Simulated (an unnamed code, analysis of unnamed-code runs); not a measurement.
# V_O (F centre) in MgO (Fm-3m), charge +1

Wanted: the geometry of V_O (F centre) at charge +1 in MgO (Fm-3m), and the states that it brings. We take a cell of 64 host atoms with 1 O taken out.

Method: plane-wave PAW DFT, PBEsol; relaxation and single points of a defect supercell at fixed charge in a uniform background, in the unnamed code.

## 1. The starting structure

The cell holds 63 atoms: 32 Mg and 31 O. Its edges and angles: a = 8.429 Å, b = 8.429 Å, c = 8.429 Å, α = 90.0°, β = 90.0°, γ = 90.0°. It derives from MgO (space group Fm-3m). Nearest the centre at fractional (0.250, 0.500, 0.500): Mg12 at 2.11 Å, Mg19 at 2.11 Å, Mg25 at 2.11 Å, Mg56 at 2.11 Å, Mg28 at 2.11 Å, Mg27 at 2.11 Å, O14 at 2.98 Å, O8 at 2.98 Å. The cell carries charge +1.

As a file:

```xyz
63
Lattice="8.4288 0.0000 0.0000 0.0000 8.4288 0.0000 0.0000 0.0000 8.4288" Properties=species:S:1:pos:R:3 pbc="T T T"
Mg    0.0000    0.0000    0.0000
Mg    0.0000    2.1072    2.1072
Mg    2.1072    0.0000    2.1072
Mg    2.1072    2.1072    0.0000
O     0.0000    0.0000    2.1072
O     0.0000    2.1072    0.0000
O     2.1072    0.0000    0.0000
O     2.1072    2.1072    2.1072
Mg    0.0000    0.0000    4.2144
Mg    0.0000    2.1072    6.3216
Mg    2.1072    0.0000    6.3216
Mg    2.1072    2.1072    4.2144
O     0.0000    0.0000    6.3216
O     0.0000    2.1072    4.2144
O     2.1072    0.0000    4.2144
O     2.1072    2.1072    6.3216
Mg    0.0000    4.2144    0.0000
Mg    0.0000    6.3216    2.1072
Mg    2.1072    4.2144    2.1072
Mg    2.1072    6.3216    0.0000
O     0.0000    4.2144    2.1072
O     0.0000    6.3216    0.0000
O     2.1072    4.2144    0.0000
O     2.1072    6.3216    2.1072
Mg    0.0000    4.2144    4.2144
Mg    0.0000    6.3216    6.3216
Mg    2.1072    4.2144    6.3216
Mg    2.1072    6.3216    4.2144
O     0.0000    4.2144    6.3216
O     0.0000    6.3216    4.2144
O     2.1072    6.3216    6.3216
Mg    4.2144    0.0000    0.0000
Mg    4.2144    2.1072    2.1072
Mg    6.3216    0.0000    2.1072
Mg    6.3216    2.1072    0.0000
O     4.2144    0.0000    2.1072
O     4.2144    2.1072    0.0000
O     6.3216    0.0000    0.0000
O     6.3216    2.1072    2.1072
Mg    4.2144    0.0000    4.2144
Mg    4.2144    2.1072    6.3216
Mg    6.3216    0.0000    6.3216
Mg    6.3216    2.1072    4.2144
O     4.2144    0.0000    6.3216
O     4.2144    2.1072    4.2144
O     6.3216    0.0000    4.2144
O     6.3216    2.1072    6.3216
Mg    4.2144    4.2144    0.0000
Mg    4.2144    6.3216    2.1072
Mg    6.3216    4.2144    2.1072
Mg    6.3216    6.3216    0.0000
O     4.2144    4.2144    2.1072
O     4.2144    6.3216    0.0000
O     6.3216    4.2144    0.0000
O     6.3216    6.3216    2.1072
Mg    4.2144    4.2144    4.2144
Mg    4.2144    6.3216    6.3216
Mg    6.3216    4.2144    6.3216
Mg    6.3216    6.3216    4.2144
O     4.2144    4.2144    6.3216
O     4.2144    6.3216    4.2144
O     6.3216    4.2144    4.2144
O     6.3216    6.3216    6.3216
```

The host's dielectric constants go in as inputs: 3.25 for the electrons alone, 10.37 with the ions, from a response run on this crystal (DFPT, PBEsol) at that run's own cell.

The cell's shortest repeat is 8.4 Å.

The total moment is held at 1 μB.

## 2. Relaxation, PBEsol

Each atom starts 0.05 Å or so off its site in a random direction: a symmetric start keeps its symmetry, and would miss off-centre moves and Jahn–Teller distortions. Forces are taken at the zone centre alone. The cell holds 1 electron fewer than the neutral one, with a uniform background that keeps it neutral on the whole. The electron count is odd, so at least one spin is unpaired; this run locks the moment at 1 μB.

The input, qp1_M1.relax_smeared/input.yaml:

```yaml
crystal:
  lattice:
    - [4.2144038, 0.0, 0.0]
    - [0.0, 4.2144038, 0.0]
    - [0.0, 0.0, 4.2144038]
  atoms:
    - { symbol: Mg, position: [0.0, 0.0, 0.0] }
    - { symbol: Mg, position: [0.0, 0.5, 0.5] }
    - { symbol: Mg, position: [0.5, 0.0, 0.5] }
    - { symbol: Mg, position: [0.5, 0.5, 0.0] }
    - { symbol: O, position: [0.0, 0.0, 0.5] }
    - { symbol: O, position: [0.0, 0.5, 0.0] }
    - { symbol: O, position: [0.5, 0.0, 0.0] }
    - { symbol: O, position: [0.5, 0.5, 0.5] }
  supercell: [2, 2, 2]
  defects: [{ vacancy: 30 }]
total_charge: 1
basis:
  ecutwfc: 420
  xc_grid: 2
hamiltonian:
  xc: pbesol
kpoints:
  mp_grid: { grid: [1, 1, 1] }
magnetization:
  spin_polarized: true
  initial_magnetization: 1
  spin_locking: { lock_magnetization: hard }
scf:
  occupations: { method: fermi_dirac, width: 0.01 }
  max_iter: 80
output:
  forces: true
  charged_corrections: { epsilon: 3.25, static_epsilon: 10.37 }
relax:
  f_tol: 0.01
  max_steps: 80
  random_displacement: { amplitude: 0.05, seed: 7 }
checkpoint:
  write: "../qp1_M1.relax_smeared.run"
  compress: false
  write_wavefunctions: true
  write_every: 100000
```

On the command line:

```
> dft run input.yaml --threads 4 --pin off --max-ram 14131MiB --backend cpu --events-out ev --progress --plain --runs-dir out
```

Numbers of over 12 decimals in the logs are rounded to 6 here.

Log:

```text
[... repeated set-up lines and file paths are left out, and long positions are rounded to six places ...]
Engine: dft, aarch64-unknown-linux-gnu
Pseudopotentials: kind: paw
Pseudopotential: Mg, paw, valence charge 10, recommended cutoff 420 eV (normal), Mg.paw
Pseudopotential: O, paw, valence charge 6, recommended cutoff 420 eV (normal), O.paw
Functional definition: PBEsol
  exchange = pbesol_x
  correlation = pbesol_c
Crystal: 63 atoms, lattice volume = 598.823 Å³
Basis set: ecut = 420 eV, 11753 PW (Γ), exchange–correlation on 120×120×120 points (8 copies of the dense FFT grid, shifted against one another)
Bands: 316, of which v1, the nominal top of the filled ones, is band 253 counted from 1 (252 counted from 0)
Symmetry: 1 space group operations
k-points: 1
Non-local potential: Mg, projectors of the file, l = 0: 3, l = 1: 2, l = 2: 1
Non-local potential: O, projectors of the file, l = 0: 2, l = 1: 2, l = 2: 1
PAW form: soft (Blöchl's): semilocal exchange-correlation on the pseudo side does not see the compensation charge
PAW frozen core: Mg, regenerated for the run's functional, and the local potential with it (the file was generated under x = pbe(κ = 0.804, μ = 0.219515), c = pbe(β = 0.066725))
PAW frozen core: O, regenerated for the run's functional, and the local potential with it (the file was generated under x = pbe(κ = 0.804, μ = 0.219515), c = pbe(β = 0.066725))
PAW one-centre angular grid: Mg, 110 points (default); XC on 64 Gauss nodes
PAW one-centre angular grid: O, 110 points (default); XC on 64 Gauss nodes
Initial density: superposition of atomic densities (chi_scale 0.1, normalization cell, long waves kept (reshape's long-wave potential 0.36 eV rms))
Starting moments: Σ|m| = 1 μB on 63 of 63 sites
Initial wavefunctions: pseudopotential atomic-orbital guess
Functional: x = pbesol(κ = 0.804, μ = 0.123457), c = pbesol(β = 0.046)
SCF iter   1: F=—  HF=-78674.350435 eV  |F-HF|=—  |Δ(HF+E_count)|=         —  Δρ=3.95e-2 (↑3.64e-2 ↓3.95e-2)  dr2=1.78e1  dr2_m=7.49e-2  M=1.000 μB ∫|m|=1.026 μB  β_m=0.30  ethr=3.10e-3  ⟨swp⟩=6.0  Hψ=2374  notcnv=0  defer=14
preconditioner: auto → Resta (q_TF=auto, 2.652 Å⁻¹)  ε∞=3.5  [insulator: Δε(μ)=0.928 eV  Ē_g=15.223 eV  σ=0.010 eV  W_gap=1.00  n_scr=178 (ndim 8)  ℏωp=23.9 eV  f_vac=0.000  D(μ)=0.00/eV (n_scr^D=0)  ε∞_Penn≈3.5]
spin=Collinear: Resta preconditioning applied to the charge; magnetization (m = ρ↑ − ρ↓) channel mixes plain (no charge-response kernel on spin).
SCF iter   2: F=—  HF=-78672.109492 eV  |F-HF|=—  |Δ(HF+E_count)|=    2.24e0  Δρ=2.73e-2 (↑2.51e-2 ↓2.73e-2)  dr2=9.10e0  dr2_m=4.16e-2  M=1.000 μB ∫|m|=1.032 μB  β_m=0.62  ethr=3.10e-3  ⟨swp⟩=2.0  Hψ=737  notcnv=0  defer=116
SCF iter   3: F=—  HF=-78671.508474 eV  |F-HF|=—  |Δ(HF+E_count)|=   6.01e-1  Δρ=4.70e-3 (↑4.70e-3 ↓4.70e-3)  dr2=3.16e-1  dr2_m=8.84e-4  M=1.000 μB ∫|m|=1.048 μB  β_m=0.69  ethr=1.80e-3  ⟨swp⟩=2.0  Hψ=964  notcnv=0  defer=118
SCF iter   4: F=—  HF=-78671.567475 eV  |F-HF|=—  |Δ(HF+E_count)|=   5.90e-2  Δρ=1.61e-3 (↑1.50e-3 ↓1.61e-3)  dr2=5.16e-2  dr2_m=7.72e-5  M=1.000 μB ∫|m|=1.050 μB  β_m=0.68  ethr=6.27e-5  ⟨swp⟩=2.0  Hψ=888  notcnv=0  defer=118
SCF iter   5: F=—  HF=-78671.567030 eV  |F-HF|=—  |Δ(HF+E_count)|=   4.44e-4  Δρ=4.24e-4 (↑4.16e-4 ↓4.24e-4)  dr2=2.46e-3  dr2_m=1.38e-5  M=1.000 μB ∫|m|=1.050 μB  β_m=0.80  ethr=1.02e-5  ⟨swp⟩=2.5  Hψ=766  notcnv=0  defer=118
SCF iter   6: F=—  HF=-78671.568765 eV  |F-HF|=—  |Δ(HF+E_count)|=   1.74e-3  Δρ=2.54e-4 (↑2.49e-4 ↓2.54e-4)  dr2=1.05e-3  dr2_m=7.17e-7  M=1.000 μB ∫|m|=1.049 μB  β_m=0.69  ethr=4.87e-7  ⟨swp⟩=2.0  Hψ=772  notcnv=0  defer=118
SCF iter   7: F=—  HF=-78671.568617 eV  |F-HF|=—  |Δ(HF+E_count)|=   1.49e-4  Δρ=3.17e-5 (↑3.17e-5 ↓3.17e-5)  dr2=1.42e-5  dr2_m=4.19e-8  M=1.000 μB ∫|m|=1.049 μB  β_m=0.81  ethr=2.07e-7  ⟨swp⟩=2.0  Hψ=764  notcnv=0  defer=118
SCF iter   8: F=-78671.568628 eV  HF=-78671.568629 eV  |F-HF|=3.13e-7  |Δ(HF+E_count)|=   1.18e-5  Δρ=1.18e-5 (↑1.17e-5 ↓1.18e-5)  dr2=2.25e-6  dr2_m=5.41e-9  M=1.000 μB ∫|m|=1.049 μB  ethr=4.95e-10  ⟨swp⟩=4.0  Hψ=1716  notcnv=0
SCF 1 converged in 8 iterations: F = -78671.568628 eV  dr2 = 2.25e-6
  greatest PAW one-centre occupation: 1.000 electrons in one spin orbital (limit 2), on the Mg atom at site 32 (counted from 0), in its partial waves of l = 0
relax step   1: F+E_penalty+E_count = -78671.56862823 eV  Δ(F+E_penalty+E_count) = +0.000e0 eV  max|allowed force component| = 2.056e0 eV/Å  Δτ_max = 0.0000 Å  (8 SCF iters, dr2 threshold 2.50e-6 eV, accepted)
[... the SCF cycles and remarks between the steps are left out from here to the last step ...]
relax step   2: F+E_penalty+E_count = -78672.70137130 eV  Δ(F+E_penalty+E_count) = -1.133e0 eV  max|allowed force component| = 6.048e-1 eV/Å  Δτ_max = 0.1114 Å  (5 SCF iters, dr2 threshold 1.00e-4 eV, accepted)
relax step   3: F+E_penalty+E_count = -78673.04051016 eV  Δ(F+E_penalty+E_count) = -3.391e-1 eV  max|allowed force component| = 1.172e-2 eV/Å  Δτ_max = 0.0545 Å  (5 SCF iters, dr2 threshold 2.29e-5 eV, accepted)
relax step   4: F+E_penalty+E_count = -78673.04051768 eV  Δ(F+E_penalty+E_count) = -7.524e-6 eV  max|allowed force component| = 1.172e-2 eV/Å  Δτ_max = 0.0000 Å  (4 SCF iters, accepted)
SCF iter   1: F=—  HF=-78673.040832 eV  |F-HF|=—  |Δ(HF+E_count)|=         —  Δρ=8.02e-5 (↑7.33e-5 ↓8.02e-5)  dr2=1.12e-4  dr2_m=2.55e-7  M=1.000 μB ∫|m|=1.041 μB  β_m=0.30  ethr=2.08e-7  ⟨swp⟩=4.5  Hψ=1285  notcnv=0  defer=118
SCF iter   2: F=—  HF=-78673.040820 eV  |F-HF|=—  |Δ(HF+E_count)|=   1.21e-5  Δρ=5.71e-5 (↑5.24e-5 ↓5.71e-5)  dr2=5.67e-5  dr2_m=1.27e-7  M=1.000 μB ∫|m|=1.041 μB  β_m=0.65  ethr=2.22e-8  ⟨swp⟩=1.0  Hψ=728  notcnv=0  defer=118
SCF iter   3: F=—  HF=-78673.040684 eV  |F-HF|=—  |Δ(HF+E_count)|=   1.37e-4  Δρ=1.10e-5 (↑1.06e-5 ↓1.10e-5)  dr2=2.14e-6  dr2_m=1.10e-9  M=1.000 μB ∫|m|=1.041 μB  β_m=0.59  ethr=1.12e-8  ⟨swp⟩=2.0  Hψ=955  notcnv=0  defer=118
SCF iter   4: F=—  HF=-78673.040683 eV  |F-HF|=—  |Δ(HF+E_count)|=   3.88e-7  Δρ=3.16e-6 (↑3.13e-6 ↓3.16e-6)  dr2=1.55e-7  dr2_m=4.68e-10  M=1.000 μB ∫|m|=1.041 μB  β_m=0.79  ethr=4.24e-10  ⟨swp⟩=2.0  Hψ=763  notcnv=0  defer=118
SCF iter   5: F=-78673.040683 eV  HF=-78673.040683 eV  |F-HF|=1.01e-8  |Δ(HF+E_count)|=   3.59e-8  Δρ=1.01e-6 (↑9.27e-7 ↓1.01e-6)  dr2=1.62e-8  dr2_m=2.75e-11  M=1.000 μB ∫|m|=1.041 μB  ethr=1.98e-11  ⟨swp⟩=3.0  Hψ=1650  notcnv=0
SCF 5 converged in 5 iterations: F = -78673.040683 eV  dr2 = 1.62e-8
relax step   5: F+E_penalty+E_count = -78673.04068321 eV  Δ(F+E_penalty+E_count) = -1.655e-4 eV  max|allowed force component| = 7.636e-4 eV/Å  Δτ_max = 0.0015 Å  (5 SCF iters, accepted)
NSCF: frozen V_eff on 1 k-points
the band table was solved once a step of the walk had ended and its energy, with any forces and stress, was formed, with the checks that follow a solve (2397 applications of the Hamiltonian). They found nothing against the state; [...]
SCF converged after 5 iterations
Magnetization: 1.0000 μB (253.0000 up, 252.0000 down)
Absolute magnetization: 1.0408 μB (∫|ρ↑−ρ↓|, with the PAW one-centre terms)
Spin contamination: 0.0023 ħ² per cell (⟨S²⟩ above its minimum at these occupations)
Per-site moments (μB) at R_I (Å): [(0.00029686, 0.866919), (6.682661865627501e-5, 0.868985), (0.00119611, 0.863685), [... 60 left out ...]
Free energy (F): -78673.040683 eV
Harris-Foulkes:  -78673.040683 eV  (|F-HF|=1.01e-8)
Internal energy: -78673.040683 eV  (E = F + TS)
E sigma→0 (E₀):  -78673.040683 eV
Fermi energy:    10.265737 (↑ 11.300629, ↓ 9.376619) eV
--- Per-component energies (eV) ---
  E_band       = -9420.346594
  E_kinetic    = 7969.905006
  E_local      = -51792.250448  (includes V_loc(G=0)·N_el)
  E_nonlocal   = 4550.583247
  E_hartree    = 17977.036534
  E_xc         = -3241.362690
  E_vxc        = -4176.590466  (∫ρ·V_xc dr)
  E_paw        = -13706.593568  (= ΣΔE_a)
  E_vpaw       = -1926.153886  (= ΣTr[D̂ρ^β])
  E_aug_tail   = 0.077838  (compensation charges beyond the density's cutoff)
  E_ewald      = -40433.414120
  E_core_change = 2.977518  (= ΣΔE_core)
  E_smearing   = -0.000000  (= −TS)
  E_closure    = 0.000000  (closes the sum)
  E_deformation_potential = 18.156218  (in the stress; not in F)
  Σ components = -78673.040683   (vs F -78673.040683, Δ=0.00e0)
--- Forces (eV/Å), atoms counted from 1 ---
  atom   1  Mg    -0.00001104     0.00002423     0.00002365
  atom   2  Mg    -0.00007307     0.00001245    -0.00010402
  [... 5 atoms left out ...]
  atom   8  O      0.00009724     0.00030985     0.00035227
  [... 3 atoms left out ...]
  atom  12  Mg    -0.00012502     0.00076496     0.00011832
  [... 1 atom left out ...]
  atom  14  O      0.00023001     0.00019729    -0.00004743
  [... 4 atoms left out ...]
  atom  19  Mg    -0.00010210     0.00003384     0.00067224
  [... 4 atoms left out ...]
  atom  24  O     -0.00004421    -0.00040993     0.00034303
  atom  25  Mg     0.00071650     0.00009462    -0.00000466
  [... 1 atom left out ...]
  atom  27  Mg    -0.00013758    -0.00000493    -0.00075216
  atom  28  Mg    -0.00006283    -0.00061794     0.00005882
  [... 2 atoms left out ...]
  atom  31  O      0.00007839    -0.00040962    -0.00044745
  [... 24 atoms left out ...]
  atom  56  Mg    -0.00070212    -0.00004021     0.00012518
  [... 7 atoms left out ...]
  max |Σ_I F_I| component: 8.33e-5 eV/Å
--- Charged-cell corrections in eV (Makov–Payne, q = +1.000 e, ε = 10.370) ---
  F (periodic)     = -78673.040683  (uncorrected; the corrections below are reported, never added to it)
  E_corr1          = +0.233712  (monopole, q²α_M/2εL)
  F Makov-Payne    = -78672.806971  (F + E_corr1; no measured alignment; for a localised charge, not one spread in a band: unchecked)
  no potential alignment in this run, which stands beside a crystal: run the host's input off dft write-host-input, and read the two finished runs by dft place-levels (neither reads a slab, a wire or a sheet, whose cell leaves a vacuum)
--- Band table (eV) ---
  k-point 0 ↑: bands = ["-64.1431", "-64.1415", "-64.1415", "-64.1415", [... 308 left out ...] "19.9081", "19.9081", "19.9081", "20.0061"]
  k-point 0 ↓: bands = ["-64.1342", "-64.1326", "-64.1326", "-64.1326", [... 308 left out ...] "19.9196", "19.9196", "19.9196", "20.0845"]
--- Relaxed structure (5 steps of the walk, 5 accepted, 0 SCFs on fresh bases) ---
  F+E_penalty+E_count = -78673.04068321 eV   max|allowed force component| = 7.636e-4 eV/Å
  atoms:
    - { symbol: Mg, position: [-0.000158, -0.000731, -0.000147] }
    - { symbol: Mg, position: [0.000435, 0.249199, 0.249785] }
    [... 5 atoms left out ...]
    - { symbol: O, position: [0.250503, 0.251906, 0.252490] }
    [... 3 atoms left out ...]
    - { symbol: Mg, position: [0.250506, 0.237561, 0.499852] }
    [... 1 atom left out ...]
    - { symbol: O, position: [0.003143, 0.251908, 0.499854] }
    [... 4 atoms left out ...]
    - { symbol: Mg, position: [0.250505, 0.499268, 0.238146] }
    [... 4 atoms left out ...]
    - { symbol: O, position: [0.250505, 0.746632, 0.252491] }
    - { symbol: Mg, position: [-0.011202, 0.499267, 0.499853] }
    [... 1 atom left out ...]
    - { symbol: Mg, position: [0.250506, 0.499269, 0.761561] }
    - { symbol: Mg, position: [0.250504, 0.760975, 0.499853] }
    [... 2 atoms left out ...]
    - { symbol: O, position: [0.250503, 0.746632, 0.747217] }
    [... 24 atoms left out ...]
    - { symbol: Mg, position: [0.512212, 0.499269, 0.499852] }
    [... 7 atoms left out ...]
```

Run time: 35 s. Hardware: 4 threads of Arm Neoverse V1, shared host; peak memory 1.4 GiB.

Step by step:

```
step  energy less that of the first step (eV)  largest force component (eV/Å)
   1                                   0.0000                          2.0562
   2                                  -1.1327                          0.6048
   3                                  -1.4719                          0.0117
   4                                  -1.4719                          0.0117
   5                                  -1.4721                          0.0008
```

The atoms that moved most (Å, from the sites as typed, ahead of the random displacement, the mean shift of all atoms taken out):

```csv
atom,dx,dy,dz,length
Mg12,0.000,-0.099,0.000,0.099
Mg56,0.099,0.000,0.000,0.099
Mg27,0.000,0.000,0.099,0.099
Mg19,0.000,0.000,-0.099,0.099
Mg25,-0.099,0.000,0.000,0.099
Mg28,0.000,0.099,0.000,0.099
O14,0.022,0.022,0.000,0.031
O45,-0.022,0.022,0.000,0.031
```

The largest force component ends at 0.0008 eV/Å, within the tolerance of 0.01 eV/Å. The energy fell by 1.47 eV, counted from the randomly displaced start.

Neighbours of the ideal centre at the end:

| atom | distance (Å) |
| --- | --- |
| Mg28 | 2.200 |
| Mg25 | 2.202 |
| Mg27 | 2.205 |
| Mg19 | 2.207 |
| Mg56 | 2.210 |
| Mg12 | 2.212 |
| O30 | 2.941 |
| O31 | 2.943 |
| O29 | 2.945 |
| O24 | 2.945 |
| O21 | 2.946 |
| O61 | 2.947 |
| O14 | 2.950 |
| O60 | 2.951 |
| O16 | 2.952 |
| O52 | 2.952 |

(Continued in part 2 of 2.)

[Logs are printed without paths, hosts, clocks, repeated set-up lines and the standing remarks that a program may print on its own settings, such as how far it seeks lower states.]

[Hosts, paths, dates, database ids (printed as entryN), source tags and the programs' standing remarks are cut or masked in the printed files.]

[A defect's name tells the site on which it was built; relaxed atoms can leave that site.]

[For some hosts the program warned that the k-mesh of the response run may be too coarse for force constants and the static dielectric constant; such warnings are not shown here.]
